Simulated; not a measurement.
# Na_Al in Al2O3 (R-3c), charge −2, part 2 of 2

How does the lattice of Al2O3 (R-3c) respond to Na_Al at charge −2, and which states lie at the filling edge? The model is a cell of 80 host atoms with 1 Al taken out and 1 Na put in.

Plane-wave PAW DFT, PBEsol; relaxation and single points of a defect supercell at fixed charge in a uniform background.

So far: The starting structure; Relaxing the atoms, PBEsol.

### 3. Single point on the relaxed structure

Level of this step: plane-wave PAW DFT, PBEsol; single point of a charged defect supercell on the structure relaxed with PBEsol; PAW set soft_1.

Defect states can disperse in a cell of this size, so the energy is taken again at a 2×2×2 shifted mesh, on the relaxed structure. This run also reports how far each state near the gap is spread.

The sampling is now a 2×2×2 shifted mesh.

Input file qm2.point/input.yaml:

```yaml
crystal:
  checkpoint: "../qm2.relax.run"
  host: checkpoint
total_charge: -2
basis:
  ecutwfc: 420
  xc_grid: 2
hamiltonian:
  xc: pbesol
  pseudopotentials: { kind: paw, paw: { folder: soft_1 }, xc_functional: pbe }
kpoints:
  mp_grid: { grid: [2, 2, 2], shift: [0.5, 0.5, 0.5] }
scf:
  occupations: { method: fermi_dirac, width: 0.01 }
  max_iter: 60
output:
  forces: true
  eigenvalues: true
  charged_corrections:
    epsilon: [3.29, 3.29, 3.26]
    static_epsilon: [9.66, 9.66, 11.75]
    defect_position: [0.426023, 0.426023, 0.426023]
  eigenstates: { localisation: true }
  populations: true
checkpoint:
  read: "../qm2.relax.run"
  write: "../qm2.point.run"
  compress: false
  write_wavefunctions: false
  write_every: 100000
```

Started as:

```sh
dft run input.yaml --threads 4 --pin off --max-ram 7536MiB --backend cpu --events-out ev --progress --plain --runs-dir out
```

Numbers of over 12 decimals in the logs are rounded to 6 here.

The program printed:

```text
[...]
Warning: at least one further symmetry operation maps every atom of the structure, as the run holds it, onto an atom to within 3.80e-5 (fractional), and is not used: no operation is sought that the atoms, as the run holds them, miss by more than 2.00e-5, [...]
crystal.checkpoint: the structure is that of <dir>, a `relax` run, at its step 6: its result, under pbesol at a charge of -2 e; 80 atoms read, 0 with a starting moment; crystal.structure_sha256 for this input is
[...]
Crystal: 80 atoms, lattice volume = 684.717 Å³
Basis set: ecut = 420 eV, 13355 PW (Γ), exchange–correlation on 144×144×144 points (8 copies of the dense FFT grid, shifted against one another)
Bands: 276, of which v1, the nominal top of the filled ones, is band 196 counted from 1 (195 counted from 0)
Symmetry: 1 space group operations
[...]
k-points: 4 of 8 (time reversal used)
[...]
SCF iter   6: F=-44758.092426 eV  HF=-44758.092426 eV  |F-HF|=2.36e-9  |Δ(HF+E_count)|=   4.01e-8  Δρ=1.12e-6  dr2=6.82e-9  ethr=2.55e-11  ⟨swp⟩=4.0  Hψ=3037  notcnv=0
SCF 1 converged in 6 iterations: F = -44758.092426 eV  dr2 = 6.82e-9
[...]
SCF converged after 6 iterations
Free energy (F): -44758.092426 eV
[...]
Internal energy: -44758.092426 eV  (E = F + TS)
E sigma→0 (E₀):  -44758.092426 eV
Fermi energy:    10.879884 eV
[...]
--- Forces (eV/Å), atoms counted from 1 ---
  atom   1  Al     0.00138128    -0.00013293     0.01057317
  atom   2  Na     0.00011499     0.00030330     0.01175425
  [... 15 atoms left out ...]
  atom  18  O     -0.00442692     0.00965487     0.01375873
  [... 1 atom left out ...]
  atom  20  O     -0.00695704     0.00699842    -0.01717419
  [... 4 atoms left out ...]
  atom  25  O      0.00939856    -0.00041376     0.01242308
  atom  26  O      0.01155024     0.00341364    -0.01743774
  [... 20 atoms left out ...]
  atom  47  O     -0.00590406    -0.00932970     0.01535222
  [... 1 atom left out ...]
  atom  49  O     -0.00289723    -0.00964378    -0.01691872
  [... 3 atoms left out ...]
  atom  53  Al    -0.00132721     0.00179713     0.00498391
  [... 9 atoms left out ...]
  atom  63  Al    -0.00042859    -0.00257279     0.00521844
  [... 17 atoms left out ...]
  max |Σ_I F_I| component: 6.39e-6 eV/Å
[...]
F Makov-Payne    = n/a  (the rows are of the electrons' constant alone; dft place-levels tells what screens the charge)
[...]
--- Band table (eV) ---
[...]
[... further k-points left out ...]
--- Löwdin populations: 80 sites ---
  site symbol       q [e]
     0     Al      1.7949
     1     Na      8.1596
  [... 15 atoms left out ...]
    17      O      6.8440
  [... 1 atom left out ...]
    19      O      6.8730
  [... 4 atoms left out ...]
    24      O      6.8440
    25      O      6.8730
  [... 20 atoms left out ...]
    46      O      6.8440
  [... 1 atom left out ...]
    48      O      6.8730
  [... 3 atoms left out ...]
    52     Al      1.7781
  [... 9 atoms left out ...]
    62     Al      1.7781
  [... 17 atoms left out ...]
  spilling = 0.007941 (of n_electrons = 392.000000)
```

It took 53 s on 4 threads of Arm Neoverse V2, shared host; peak memory 3.6 GiB.

Reading the cycles: dr2 is the Hartree energy of the density residual (eV), the measure of convergence; HF is the Harris–Foulkes estimate of the energy, which meets the free energy F at convergence.

Under PBEsol at a 2×2×2 shifted mesh the largest force component on this structure is 0.02 eV/Å.

From eigenstates.tsv, first k-point; energies on the run's zero. The participation number counts the atoms that a state is spread over, of 80; bands count from 0.

| spin | band | energy (eV) | occupation | participation | largest share on | share |
| --- | --- | --- | --- | --- | --- | --- |
| both | 190 | 7.409 | 2.00 | 17.0 | O20 | 0.12 |
| both | 191 | 7.642 | 2.00 | 8.3 | O25 | 0.20 |
| both | 192 | 7.676 | 2.00 | 9.2 | O25 | 0.19 |
| both | 193 | 7.692 | 2.00 | 12.8 | O47 | 0.15 |
| both | 194 | 7.907 | 2.00 | 8.2 | O49 | 0.25 |
| both | 195 | 7.908 | 2.00 | 8.1 | O20 | 0.24 |
| both | 196 | 13.843 | 0.00 | 77.9 | O36 | 0.02 |
| both | 197 | 15.313 | 0.00 | 77.6 | O15 | 0.02 |
| both | 198 | 16.285 | 0.00 | 64.6 | Al12 | 0.02 |
| both | 199 | 16.497 | 0.00 | 54.8 | O50 | 0.04 |
| both | 200 | 16.531 | 0.00 | 71.7 | Al31 | 0.02 |

Under PBEsol at the first k-point of a 2×2×2 shifted mesh, the highest filled state is spread over 8 of 80 atoms, and the lowest empty one, 5.94 eV above it, is spread over 78 of 80 atoms.

Valence electrons by atom (Löwdin), nearest atoms first, with the excess over far atoms of the same element, which can also hold differences between inequivalent host sites (the log counts sites from 0):

| atom | distance from the centre (Å) | electrons | excess |
| --- | --- | --- | --- |
| Na2 | 0.15 | 8.160 | - |
| O26 | 2.08 | 6.873 | 0.091 |
| O49 | 2.09 | 6.873 | 0.091 |
| O20 | 2.09 | 6.873 | 0.091 |
| O47 | 2.11 | 6.844 | 0.062 |
| O25 | 2.11 | 6.844 | 0.062 |
| O18 | 2.12 | 6.844 | 0.062 |
| Al1 | 2.54 | 1.795 | 0.034 |

From the caveats of place-levels on the PBEsol run of this state at a 2×2×2 shifted mesh, each cut to its opening words:

- charge −2: it parts from the run at its places by a charge that spreads by about 2.4 Å along one vector (1.4 Å or more is wide), by its potential at epsilon [3.29, 3.29, [...]
- charge −2: its displacements don't fall off away from the defect: farther atoms stand 0.012 Å off the host's places

### 4. What came out

```yaml
charge: −2
total_moment: none, the run has no spin polarisation
energy_gained_in_the_first_finished_relaxation_of_this_state_as_set_up: 6.46 eV, from the randomly displaced start
largest_displacement_from_the_ideal_sites: 0.23 Å
neighbours_of_na2: O 2.03, O 2.03, O 2.03, O 2.22, O 2.22, O 2.22 Å
move_of_na2_off_its_site: 0.15 Å
highest_filled_state_at_the_first_k_point: spread over 8 of 80 atoms
lowest_empty_state_at_the_first_k_point: 5.94 eV above it, spread over 78 of 80 atoms
```

At charge −2 the cell relaxes by 6.46 eV from its start (a figure that depends in part on that start) in its first finished relaxation; after the last one (PBEsol) atoms stand up to 0.23 Å from the ideal sites; at the first k-point the highest filled state is spread over 8 of 80 atoms and the lowest empty one lies 5.94 eV above it. place-levels (PBEsol) holds charge −2 at 0 μB, and puts (−1/−2) at 1.05 eV above the valence top, with a gap of 6.04 eV. The energy fell by 6.458 eV from the randomly displaced start; against the sites as typed, O26 ends farthest off, by 0.23 Å, once the mean shift is taken out. Against a neutral run at the same places, place-levels reads the difference in charge as wide (2.40 Å where it is widest against the cell, wide from 1.36 Å); the carrier so read can be that of either run. What this leaves open: PBEsol makes the gap too small and tends to spread out bound carriers.

[Logs are printed without paths, hosts, clocks, repeated set-up lines and the standing remarks that a program may print on its own settings, such as how far it seeks lower states.]

[Hosts, paths, dates, database ids (printed as entryN), source tags and the programs' standing remarks are cut or masked in the printed files.]

[A defect's name tells the site on which it was built; relaxed atoms can leave that site.]

[For some hosts the program warned that the k-mesh of the response run may be too coarse for force constants and the static dielectric constant; such warnings are not shown here.]
